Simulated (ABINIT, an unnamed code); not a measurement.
# CaS (Oldhamite): from Born charge to LO-TO splitting

Wanted: the LO mode of CaS (Oldhamite) from the TO mode and the field response.

Main program and level: ABINIT 10.8.3; DFT LDA, scalar-relativistic, plane waves, PseudoDojo norm-conserving pseudopotentials.

The database entry behind the starting cell differs from later determinations by our own check (0.1 to 0.3 % short, probably kX units), so it need not match the best structure at ambient conditions.

## 1. The relaxed structure

Symmetry: Fm-3m, No. 225, cubic system. The conventional cell has a = 5.562 Å, b = 5.562 Å, c = 5.562 Å, α = 90.00°, β = 90.00°, γ = 90.00°. Nearest to Ca lie 6 S at 2.78 Å. Nearest to S lie 6 Ca at 2.78 Å. Farther neighbours and most contacts between anions are not listed.

Coordinates:

```xyz
2
Lattice="0.0000 2.7811 2.7811 2.7811 0.0000 2.7811 2.7811 2.7811 0.0000" Properties=species:S:1:pos:R:3 pbc="T T T"
Ca    0.0000    0.0000    0.0000
S     2.7811    2.7811    2.7811
```

This is the cell after its relaxation at this level of theory, not the database cell from which that began.

## 2. What the response run gave

A linear-response run on the relaxed cell, with the response to an electric field; only its zone-centre results are used. Cutoff 30 Ha, k mesh 6×6×6 with shifts.

Numbers of over 12 decimals in the logs are rounded to 6 here.

What it wrote:

```text
[banners, grids, parts of the stress and lines that vanish by symmetry left out]
- input  file    -> dfpt_gamma.abi
- output file    -> dfpt_gamma.abo
- root for input  files -> dfpt_gammai
[...]
DATASET    1 : space group Fm -3 m (#225); Bravais cF (face-center cubic)
[...]
nfft =       64000          nkpt =         432
[...]
DATASET    2 : space group Fm -3 m (#225); Bravais cF (face-center cubic)
[...]
nfft =       64000          nkpt =         432
[...]
DATASET    3 : space group Fm -3 m (#225); Bravais cF (face-center cubic)
[...]
mpw =        2291          nfft =       64000          nkpt =         432
[...]
== DATASET  1 ==================================================================
[...]
cutoff_energies: {ecut:  30.0, pawecutdg:  -1.0, }
[...]
- 16.00000   6.00000  180309                  znucl, zion, pspdat
[...]
Perturbation : derivative vs k along direction   1
[...]
-ETOT  1  -15.149967535134     -1.515E+01 2.408E-01 0.000E+00
 ETOT  2  -15.346957507457     -1.970E-01 2.538E-02 0.000E+00
 ETOT  3  -15.354752803345     -7.795E-03 1.746E-03 0.000E+00
 ETOT  4  -15.355183837959     -4.310E-04 1.280E-04 0.000E+00
 ETOT  5  -15.355210898936     -2.706E-05 1.357E-05 0.000E+00
[...]
At SCF step   21   max residual=  1.00E-20 < tolwfr=  1.00E-20 =>converged.
[...]
Perturbation : derivative vs k along direction   2
[...]
-ETOT  1  -15.149967534854     -1.515E+01 2.408E-01 0.000E+00
[...]
At SCF step   21   max residual=  1.00E-20 < tolwfr=  1.00E-20 =>converged.
[...]
Perturbation : derivative vs k along direction   3
[...]
-ETOT  1  -15.149967534574     -1.515E+01 2.408E-01 0.000E+00
[...]
At SCF step   21   max residual=  1.00E-20 < tolwfr=  1.00E-20 =>converged.
[...]
1        1       1.4896136612   -0.0000000000
     1        2       0.7448068306   -0.0000000000
     1        3       0.7448068306    0.0000000000
     2        1       0.7448068306   -0.0000000000
     2        2       1.4896136612   -0.0000000000
     2        3       0.7448068306    0.0000000000
     3        1       0.7448068306    0.0000000000
     3        2       0.7448068306    0.0000000000
     3        3       1.4896136612    0.0000000000
[...]
== DATASET  2 ==================================================================
[...]
cutoff_energies: {ecut:  30.0, pawecutdg:  -1.0, }
[...]
Perturbation : displacement of atom   1   along direction   1
[...]
1    4   1    4         5.4000472319        -0.0000000000
   1    4   2    4         0.0000000000        -0.0000000000
   1    4   3    4        -0.0000000000        -0.0000000000
   2    4   1    4         0.0000000000        -0.0000000000
   2    4   2    4         5.4000472319        -0.0000000000
   2    4   3    4         0.0000000000        -0.0000000000
   3    4   1    4        -0.0000000000        -0.0000000000
   3    4   2    4         0.0000000000        -0.0000000000
   3    4   3    4         5.4000472319        -0.0000000000
  Effective charges, in cartesian coordinates,
[...]
1    1   1    4         2.3542154129         0.0000000000
   2    1   1    4        -0.0000000000         0.0000000000
   3    1   1    4         0.0000000000         0.0000000000
   1    2   1    4        -2.3538489799         0.0000000000
   2    2   1    4         0.0000000000         0.0000000000
[...]
Effective charges, in cartesian coordinates,
[...]
2    4   1    2         0.0000000000         0.0000000000
   3    4   1    2         0.0000000000         0.0000000000
   1    4   2    2         0.0000000000         0.0000000000
   2    4   2    2        -2.3538489286         0.0000000000
   3    4   2    2        -0.0000000000         0.0000000000
   1    4   3    2         0.0000000000         0.0000000000
   2    4   3    2        -0.0000000000         0.0000000000
   3    4   3    2        -2.3538489286         0.0000000000
  Phonon wavevector (reduced coordinates) :  0.00000  0.00000  0.00000
 Phonon energies in Hartree :
[...]
Phonon frequencies in cm-1    :
-  1.319938E+00  1.319938E+00  1.319938E+00  2.426853E+02  2.426853E+02
-  2.426853E+02
  Phonon at Gamma, with non-analyticity in the
[...]
Phonon energies in Hartree :
[...]
Phonon frequencies in cm-1    :
-  1.319938E+00  1.319938E+00  1.319970E+00  2.426853E+02  2.426853E+02
-  3.532537E+02
  Phonon at Gamma, with non-analyticity in the
[...]
Phonon energies in Hartree :
[...]
Phonon frequencies in cm-1    :
-  1.319938E+00  1.319938E+00  1.319970E+00  2.426853E+02  2.426853E+02
-  3.532537E+02
  Phonon at Gamma, with non-analyticity in the
[...]
Phonon energies in Hartree :
[...]
Phonon frequencies in cm-1    :
-  1.319938E+00  1.319938E+00  1.319970E+00  2.426853E+02  2.426853E+02
-  3.532537E+02
[...]
== DATASET  3 ==================================================================
[...]
cutoff_energies: {ecut:  30.0, pawecutdg:  -1.0, }
[...]
1          1       -0.000000000       -0.000000000       -0.000000000
[...]
1          2       -0.000000000       -0.000000000       -0.000000000
[...]
1          3       -0.000000000       -0.000000000       -0.000000000
[...]
2          1       -0.000000000       -0.000000000       -0.000000000
[...]
2          2       -0.000000000       -0.000000000       -0.000000000
[...]
2          3       -0.000000000       -0.000000000       -0.000000000
[...]
strten2     0.0000000000E+00  0.0000000000E+00  0.0000000000E+00
           strten3     0.0000000000E+00  0.0000000000E+00  0.0000000000E+00
================================================================================
```

| quantity | value |
| --- | --- |
| cell volume Ω (Å³) | 43.019 |
| mass of Ca (u) | 40.078 |
| mass of S (u) | 32.060 |
| Born charge of Ca, raw (e) | 2.354 |
| Born charge of S, raw (e) | -2.354 |
| ε∞ | 5.400 |
| ω(TO) after the sum rule (cm⁻¹) | 242.7 |

## 3. The calculation

The charges must sum to zero over the cell; taking off their mean, 0.000 e, leaves Z* = 2.354 e on Ca. In the polar mode Ca moves against S, so the reduced mass is μ = 40.08 × 32.06 / 72.14 = 17.812 u.

A longitudinal wave builds up a field that adds to the restoring force: ω(LO)² = ω(TO)² + 4π Z*² / (μ Ω ε∞), in Hartree atomic units. With μ = 32469 electron masses and Ω = 290.31 bohr³ the second term is 1.3681e-06 Ha², or 65899 cm⁻² (1 Ha = 219474.6 cm⁻¹).

So ω(LO) = √(58894 + 65899) = 353.3 cm⁻¹, and by the Lyddane-Sachs-Teller relation ε₀ = ε∞ (ω(LO)/ω(TO))² = 11.44.

## 4. Check against the program

The analysis program adds the same non-analytic term to the full matrix.

What it wrote:

```text
[banners, grids, parts of the stress and lines that vanish by symmetry left out]
-outvars_anaddb: echo values of input variables ----------------------

 Flags :
[...]
Dielectric Tensor and Effective Charges
[...]
Effective charge tensors after
[...]
1          1       -0.000000000       -0.000000000       -0.000000000
[...]
1          2       -0.000000000       -0.000000000       -0.000000000
[...]
1          3       -0.000000000       -0.000000000       -0.000000000
[...]
2          1       -0.000000000       -0.000000000       -0.000000000
[...]
2          2       -0.000000000       -0.000000000       -0.000000000
[...]
2          3       -0.000000000       -0.000000000       -0.000000000
[...]
Phonon wavevector (reduced coordinates) :  0.00000  0.00000  0.00000
 Phonon energies in Hartree :
[...]
Phonon energies in meV     :
-  0.000000E+00  0.000000E+00  0.000000E+00  3.008878E+01  3.008878E+01
-  3.008878E+01
 Phonon frequencies in cm-1    :
-  0.000000E+00  0.000000E+00  0.000000E+00  2.426824E+02  2.426824E+02
-  2.426824E+02
 Phonon frequencies in Thz     :
-  0.000000E+00  0.000000E+00  0.000000E+00  7.275435E+00  7.275435E+00
-  7.275435E+00
 Phonon energies in Kelvin  :
-  0.000000E+00  0.000000E+00  0.000000E+00  3.491658E+02  3.491658E+02
-  3.491658E+02
[...]
-  1  0.00000000E+00  0.00000000E+00  2.75752759E-03
-     0.00000000E+00  0.00000000E+00  0.00000000E+00
-  2  0.00000000E+00  0.00000000E+00  2.75752721E-03
-     0.00000000E+00  0.00000000E+00  0.00000000E+00
[...]
-  1  0.00000000E+00 -2.75752759E-03  0.00000000E+00
-     0.00000000E+00  0.00000000E+00  0.00000000E+00
-  2  0.00000000E+00 -2.75752721E-03  0.00000000E+00
-     0.00000000E+00  0.00000000E+00  0.00000000E+00
[...]
-  1  2.75752759E-03  0.00000000E+00  0.00000000E+00
-     0.00000000E+00  0.00000000E+00  0.00000000E+00
-  2  2.75752721E-03  0.00000000E+00  0.00000000E+00
-     0.00000000E+00  0.00000000E+00  0.00000000E+00
[...]
-  1  1.18820095E-07  4.39427236E-07  2.46654574E-03
-     0.00000000E+00  0.00000000E+00  0.00000000E+00
-  2 -1.48508464E-07 -5.49222453E-07 -3.08283645E-03
-     0.00000000E+00  0.00000000E+00  0.00000000E+00
[...]
-  1  3.26876973E-07  2.46654572E-03 -4.39442979E-07
-     0.00000000E+00  0.00000000E+00  0.00000000E+00
-  2 -4.08550399E-07 -3.08283643E-03  5.49242129E-07
-     0.00000000E+00  0.00000000E+00  0.00000000E+00
[...]
-  1  2.46654576E-03 -3.26898137E-07 -1.18761857E-07
-     0.00000000E+00  0.00000000E+00  0.00000000E+00
-  2 -3.08283647E-03  4.08576851E-07  1.48435675E-07
[...]
-  4.379783E+01
 Phonon frequencies in cm-1    :
-  0.000000E+00  0.000000E+00  0.000000E+00  2.426824E+02  2.426824E+02
-  3.532533E+02
 Phonon frequencies in Thz     :
-  0.000000E+00  0.000000E+00  0.000000E+00  7.275435E+00  7.275435E+00
-  1.059027E+01
 Phonon energies in Kelvin  :
-  0.000000E+00  0.000000E+00  0.000000E+00  3.491658E+02  3.491658E+02
-  5.082527E+02
[...]
-  1  0.00000000E+00  0.00000000E+00  2.75752759E-03
[...]
-  2  0.00000000E+00  0.00000000E+00  2.75752721E-03
[...]
Phonon at Gamma, with non-analyticity in the
[...]
Phonon energies in Hartree :
[...]
Phonon energies in meV     :
-  0.000000E+00  0.000000E+00  0.000000E+00  3.008878E+01  3.008878E+01
-  4.379783E+01
 Phonon frequencies in cm-1    :
-  0.000000E+00  0.000000E+00  0.000000E+00  2.426824E+02  2.426824E+02
-  3.532533E+02
 Phonon frequencies in Thz     :
-  0.000000E+00  0.000000E+00  0.000000E+00  7.275435E+00  7.275435E+00
-  1.059027E+01
 Phonon energies in Kelvin  :
-  0.000000E+00  0.000000E+00  0.000000E+00  3.491658E+02  3.491658E+02
-  5.082527E+02
[...]
Phonon at Gamma, with non-analyticity in the
[...]
Phonon energies in Hartree :
[...]
Phonon energies in meV     :
-  0.000000E+00  0.000000E+00  0.000000E+00  3.008878E+01  3.008878E+01
-  4.379783E+01
 Phonon frequencies in cm-1    :
-  0.000000E+00  0.000000E+00  0.000000E+00  2.426824E+02  2.426824E+02
-  3.532533E+02
 Phonon frequencies in Thz     :
-  0.000000E+00  0.000000E+00  0.000000E+00  7.275435E+00  7.275435E+00
-  1.059027E+01
 Phonon energies in Kelvin  :
-  0.000000E+00  0.000000E+00  0.000000E+00  3.491658E+02  3.491658E+02
-  5.082527E+02
[...]
-  1  4.73413005E-07 -2.75752721E-03 -1.30186107E-06
[...]
-  2  4.73346947E-07 -2.75752690E-03 -1.30192689E-06
[...]
-  1  2.75752750E-03  4.73183513E-07  3.61902287E-07
[...]
-  2  2.75752719E-03  4.73249442E-07  3.61968231E-07
[...]
-  1  3.29081614E-04  1.55612854E-03 -1.88521016E-03
[...]
-  2 -4.11305892E-04 -1.94494256E-03  2.35624846E-03
[...]
-  1  1.98685783E-03 -1.27842195E-03 -7.08435875E-04
[...]
-  2 -2.48329379E-03  1.59784825E-03  8.85445546E-04
[...]
-         0.000000000       0.000000000       0.000000000
-         0.000000000       0.000000000       0.000000000
[...]
-         0.000000000       0.000000000       0.000000000
-         0.000000000       0.000000000       0.000000000
-         0.000000000       0.000000000       0.000000000
[...]
-         0.000000000       0.000000000       0.000000000
-         0.000000000       0.000000000       0.000000000
-         0.000000000       0.000000000       0.000000000
[...]
Direction                     Dielectric constant
[...]
0.00000   0.00000   1.00000     11.44177760
   1.00000   1.00000   1.00000     11.44177760
-
```

| quantity | by hand | program |
| --- | --- | --- |
| ω(LO) (cm⁻¹) | 353.3 | 353.2 |
| ε₀ | 11.44 | 11.44 |

## 5. Outcome

| Item | Value |
| --- | --- |
| TO mode | 242.7 cm⁻¹ |
| LO mode | 353.2 cm⁻¹ |
| static dielectric constant | 11.44 |

**Reading.** The LO mode of CaS (Oldhamite) lies at 353 cm⁻¹, 111 cm⁻¹ above the TO mode; the formula meets the program within 0.1 cm⁻¹, as it must for a cubic crystal with one polar mode. ω(LO)² − ω(TO)² goes with Z*²/ε∞: an error of 5 % in ε∞ would move the LO mode by 4.5 cm⁻¹, and semilocal functionals tend to overestimate ε∞. These are harmonic values at zero temperature, at the volume of this functional, for the structure held cubic; stability elsewhere in the zone is no part of this calculation.

Wall times in the study that this comes from, which may hold more runs than are used here (ABINIT, LDA, CaS, 2 atoms, k-mesh 6×6×6, cutoff 30 Ha), on shared hosts:

| run | hardware | wall time |
| --- | --- | --- |
| single point | 4 MPI ranks of Intel Xeon at 2.70GHz | 11 s |
| zone-centre linear response | 4 MPI ranks of Intel Xeon at 2.70GHz | 23 min |
| zone-centre analysis | 1 thread of Intel Xeon at 2.70GHz | 1.7 s |

Each time is that of one step. Some steps read the files of earlier runs, which need not all be listed here.

[Host names and launcher messages were left out of these logs when they were recorded.]

[Logs are printed without paths, hosts, clocks, repeated set-up lines and the standing remarks that a program may print on its own settings, such as how far it seeks lower states.]

[Hosts, paths, dates, database ids (printed as entryN), source tags and the programs' standing remarks are cut or masked in the printed files.]
